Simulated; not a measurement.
# Ionisation potential and electron affinity of Te2Mo (layers cut from the bulk crystal)

Aim: where the band edges of Te2Mo (layers cut from the bulk crystal) lie below the vacuum, level by level.

Method: density functionals and G0W0, plane waves, PAW, Coulomb interaction cut off across the vacuum.

This is a report of a sequence of runs, with most program output left out.

## Step 1: The starting structure

The cell holds 9 atoms: 6 Te and 3 Mo. Its edges and angles: a = 3.437 Å, b = 3.437 Å, c = 57.100 Å, α = 90.0°, β = 90.0°, γ = 120.0°. It derives from Te2Mo. Regions: layer 1, 3 atoms (2 Te and 1 Mo); layer 2, 3 atoms (2 Te and 1 Mo); layer 3, 3 atoms (2 Te and 1 Mo). Vacuum lies along c.

Coordinates:

```cif
data_structure
_symmetry_space_group_name_H-M 'P 1'
_symmetry_Int_Tables_number 1
_cell_length_a 3.4374
_cell_length_b 3.4374
_cell_length_c 57.1000
_cell_angle_alpha 90.000
_cell_angle_beta 90.000
_cell_angle_gamma 120.000
_cell_volume 584.29
loop_
_atom_site_label
_atom_site_type_symbol
_atom_site_fract_x
_atom_site_fract_y
_atom_site_fract_z
_atom_site_occupancy
Te1 Te 0.33333 0.66667 0.35146 1
Mo2 Mo 0.66667 0.33333 0.38325 1
Te3 Te 0.33333 0.66667 0.41510 1
Te4 Te 0.66667 0.33333 0.46822 1
Mo5 Mo 0.33333 0.66667 0.50000 1
Te6 Te 0.66667 0.33333 0.53178 1
Te7 Te 0.33333 0.66667 0.58490 1
Mo8 Mo 0.66667 0.33333 0.61675 1
Te9 Te 0.33333 0.66667 0.64854 1
```

The structure was relaxed with PBEsol-D3(BJ). In the band run's own cell and settings the largest force is 0.12 eV/Å. The runs that relaxed it are not among those shown. Spin-orbit coupling is left out unless a step names it. The default PAW set here is soft_2. Its files were made with PBE. The Coulomb interaction is cut off across the vacuum.

## Step 2: PBEsol, 6×6×1 mesh

The cheap functional maps the bands first; the places of the edges decide which points the dearer methods must see.

This step: DFT, PBEsol, plane waves, PAW.

input.yaml

```yaml
crystal:
  lattice:
    - [3.4374183584, 0.0, 0.0]
    - [-1.7187091792, 2.9768916218, 0.0]
    - [0.0, 0.0, 57.1]
  atoms:
    - { symbol: Te, position: [0.3333333333, 0.6666666667, 0.351464236] }
    - { symbol: Mo, position: [0.6666666667, 0.3333333333, 0.3832459711] }
    - { symbol: Te, position: [0.3333333333, 0.6666666667, 0.4150962084] }
    - { symbol: Te, position: [0.6666666667, 0.3333333333, 0.4682248637] }
    - { symbol: Mo, position: [0.3333333333, 0.6666666667, 0.5] }
    - { symbol: Te, position: [0.6666666667, 0.3333333333, 0.5317751363] }
    - { symbol: Te, position: [0.3333333333, 0.6666666667, 0.5849037916] }
    - { symbol: Mo, position: [0.6666666667, 0.3333333333, 0.6167540289] }
    - { symbol: Te, position: [0.3333333333, 0.6666666667, 0.648535764] }
  periodic: [true, true, false]
kpoints:
  mp_grid: { grid: [6, 6, 1] }
  band_path:
    path:
      - [0, 0, 0]
      - [0.5, 0, 0]
      - [0.3333333333333, 0.3333333333333, 0]
      - [0, 0, 0]
    npoints: 6
hamiltonian:
  xc: pbesol
scf:
  occupations: { method: fermi_dirac, width: 0.02 }
  n_extra_bands: 7
output:
  eigenvalues: true
  forces: true
  stress: true
```

The run is started by

```bash
> dft run input.yaml --threads 32 --pin off --max-ram 129024MiB --backend cuda --events-out ev --progress --plain --runs-dir out --devices 1 --max-vram 157GiB  # rebuilt from the run's record
```

Run time: 1.9 s. Hardware: 1 × NVIDIA GB200 with 32 threads of Arm Neoverse V2, shared host; peak memory 1.2 GiB.

Numbers from this step:

| Property | Result |
| --- | --- |
| filled bands | 69 |
| gap | 0.6275 eV |
| valence top at | k = (0.083, 0.000, 0.000) |
| conduction bottom at | k = (0.222, 0.222, 0.000) |
| least direct gap | 1.093 eV |
| cell height | 57.10 Å |
| thickness between outer atoms | 16.96 Å |
| ionisation potential (top face) | 4.563 eV |
| electron affinity (top face) | 3.936 eV |

The gap is indirect, with the least direct gap 0.47 eV higher.

## Step 3: r2SCAN, 6×6×1 mesh

The meta-GGA depends on the orbitals through the kinetic-energy density, which usually opens the gap somewhat.

This step: DFT, r2SCAN, plane waves, PAW.

input.yaml, as its differences from that of step 2:

```diff
@@ -20,11 +20,12 @@
     path:
-      - [0, 0, 0]
-      - [0.5, 0, 0]
-      - [0.3333333333333, 0.3333333333333, 0]
-      - [0, 0, 0]
-    npoints: 6
+      - [0.0, 0.0, 0.0]
+      - [0.5, 0.0, 0.0]
+      - [0.3333333333, 0.3333333333, 0.0]
+      - [0.0833333333, 0.0, 0.0]
+      - [0.2222222222, 0.2222222222, 0.0]
+    npoints: 1
 hamiltonian:
-  xc: pbesol
+  xc: r2scan
 scf:
-  occupations: { method: fermi_dirac, width: 0.02 }
+  occupations: { method: fixed }
   n_extra_bands: 7
```

The job ended after 2.1 s (1 × NVIDIA GB200 with 32 threads; peak memory 1.9 GiB; 8.6 s of CPU time).

This step gave:

| Item | Value |
| --- | --- |
| gap | 0.7727 eV |
| valence top at | Γ |
| conduction bottom at | k = (0.222, 0.222, 0.000) |
| least direct gap | 1.223 eV |
| cell height | 57.10 Å |
| thickness between outer atoms | 16.96 Å |
| ionisation potential (top face) | 4.651 eV |
| electron affinity (top face) | 3.878 eV |

The gap stands +0.15 eV against PBEsol.

## Step 4: HSE06, 6×6×1 mesh

The screened hybrid is the usual rung above semilocal functionals: a quarter of exact exchange, cut off beyond a few ångström.

This step: DFT, HSE06, plane waves, PAW.

input.yaml, as its differences from that of step 3:

```diff
@@ -27,3 +27,3 @@
 hamiltonian:
-  xc: r2scan
+  xc: hse06
 scf:
@@ -33,3 +33 @@
   eigenvalues: true
-  forces: true
-  stress: true
```

Run time: 14 s. Hardware: 1 × NVIDIA GB200 with 32 threads; peak memory 3.8 GiB.

This step gave:

- gap: 1.026 eV
- valence top at: Γ
- conduction bottom at: k = (0.222, 0.222, 0.000)
- least direct gap: 1.518 eV
- ionisation potential (top face): 4.806 eV
- electron affinity (top face): 3.780 eV

The gap stands +0.40 eV against PBEsol.

## Step 5: G0W0@PBEsol, 610 bands, 9×9×1 mesh

G0W0 replaces the xc potential by the self-energy, built once from these orbitals. Only a window of levels is corrected, while the sums run over the empty bands that the input names.

This step: G0W0 on PBEsol, plane waves, PAW.

input.yaml, as its differences from that of step 4:

```diff
@@ -17,17 +17,12 @@
 kpoints:
-  mp_grid: { grid: [6, 6, 1] }
-  band_path:
-    path:
-      - [0.0, 0.0, 0.0]
-      - [0.5, 0.0, 0.0]
-      - [0.3333333333, 0.3333333333, 0.0]
-      - [0.0833333333, 0.0, 0.0]
-      - [0.2222222222, 0.2222222222, 0.0]
-    npoints: 1
+  mp_grid: { grid: [9, 9, 1] }
 hamiltonian:
-  xc: hse06
+  xc: pbesol
 scf:
   occupations: { method: fixed }
-  n_extra_bands: 7
-output:
-  eigenvalues: true
+gw:
+  n_empty_bands: 541
+  ecut_chi: 55
+  qp_bands: [v2, c2]
+  qp_kpoints: band_edges
+  screening: { model: contour_deformation }
```

Elapsed: 56 s, on 1 × NVIDIA GB200 with 32 threads; peak memory 4 GiB; 3.1 min of CPU time.

This step gave:

```yaml
bands_summed: 610
plane_waves_in_the_screening_matrix: 525
g0w0_gap_on_the_mesh: 0.9128 eV
k_of_the_valence_top: 0, 0, 0
k_of_the_conduction_bottom: 0.2222, 0.2222, 0
starting_gap_on_the_mesh: 0.6431 eV
least_direct_g0w0_gap_on_the_computed_points: 1.298 eV
```

The gap on the mesh goes from 0.64 eV to 0.91 eV, a correction of +0.27 eV. Between the two edge states, bare exchange in place of the xc potential would open the gap by 3.98 eV, and correlation takes back 3.72 eV.

## Step 6: G0W0@PBEsol, 1395 bands, 9×9×1 mesh

Bands and screening cutoff are moved together, since each hides the error of the other.

input.yaml, as its differences from that of step 5:

```diff
@@ -22,5 +22,6 @@
   occupations: { method: fixed }
+  convergence: { dr2_threshold: 1.0e-10 }
 gw:
-  n_empty_bands: 541
-  ecut_chi: 55
+  n_empty_bands: 1326
+  ecut_chi: 100.0
   qp_bands: [v2, c2]
```

Wall time 3.3 min (1 × NVIDIA GB200 with 32 threads); peak memory 8.5 GiB; 9.1 min of CPU time.

This step gave:

| Property | Result |
| --- | --- |
| bands summed | 1395 |
| plane waves in the screening matrix | 1311 |
| G0W0 gap on the mesh | 0.9864 eV |
| k of the valence top | 0, 0, 0 |
| k of the conduction bottom | 0.2222, 0.2222, 0 |
| starting gap on the mesh | 0.6431 eV |
| least direct G0W0 gap on the computed points | 1.345 eV |

Against the run with 9×9×1 mesh, 541 empty bands, screening to 55 eV, the gap moves by +0.07 eV.

## Step 7: Edges on one scale

Energies in eV below the vacuum level of the top face. Times are wall times on 1 × NVIDIA GB200 with 32 threads of Arm Neoverse V2, shared host, good to a factor of about two.

| level | mesh | ionisation potential | electron affinity | difference | time |
| --- | --- | --- | --- | --- | --- |
| PBEsol | 6×6×1 | 4.56 | 3.94 | 0.63 | 1.9 s |
| r2SCAN | 6×6×1 | 4.65 | 3.88 | 0.77 | 2.1 s |
| HSE06 | 6×6×1 | 4.81 | 3.78 | 1.03 | 14 s |
| G0W0@PBEsol, 610 bands | 9×9×1 | 4.21 | 3.30 | 0.91 | 56 s |
| G0W0@PBEsol, 1395 bands | 9×9×1 | 4.53 | 3.55 | 0.99 | 3.3 min |

## Step 8: Results

| Quantity | Value |
| --- | --- |
| PBEsol | IP 4.56 eV, EA 3.94 eV |
| r2SCAN | IP 4.65 eV, EA 3.88 eV |
| HSE06 | IP 4.81 eV, EA 3.78 eV |
| G0W0@PBEsol, 1395 bands (short of the band limit) | IP 4.53 eV, EA 3.55 eV |
| estimated G0W0 limit | IP 4.78 eV, EA 3.74 eV |
| known limits | not at the basis limit; coarse mesh for a sheet; no spin-orbit coupling |

What this shows: From 610 to 1395 bands the ionisation potential grows by +0.32 eV while the gap changes by +0.07 eV. A line in one over the bands estimates limits of 4.78 eV and 3.74 eV. Absolute G0W0 levels, the valence edge above all, usually converge more slowly with bands than the gap, and all values hold for this one mesh. The mesh in the plane is coarse for a sheet; gap and any exciton binding can still move on denser ones. The many-body steps are scalar-relativistic: spin-orbit coupling is not in them.

[Paths, hosts, dates, memory and timing lines, banners, echoed tables and standing remarks are left out of the program output.]

[Logs are printed without paths, hosts, clocks, repeated set-up lines and the standing remarks that a program may print on its own settings, such as how far it seeks lower states.]

[Runs of the session that timed out or met a known fault of the program may be left out.]

[Cells called generated may have been cut or substituted from an entry of the Crystallography Open Database or the Materials Project.]

[Hosts, paths, dates, database ids (printed as entryN), source tags and the programs' standing remarks are cut or masked in the printed files.]
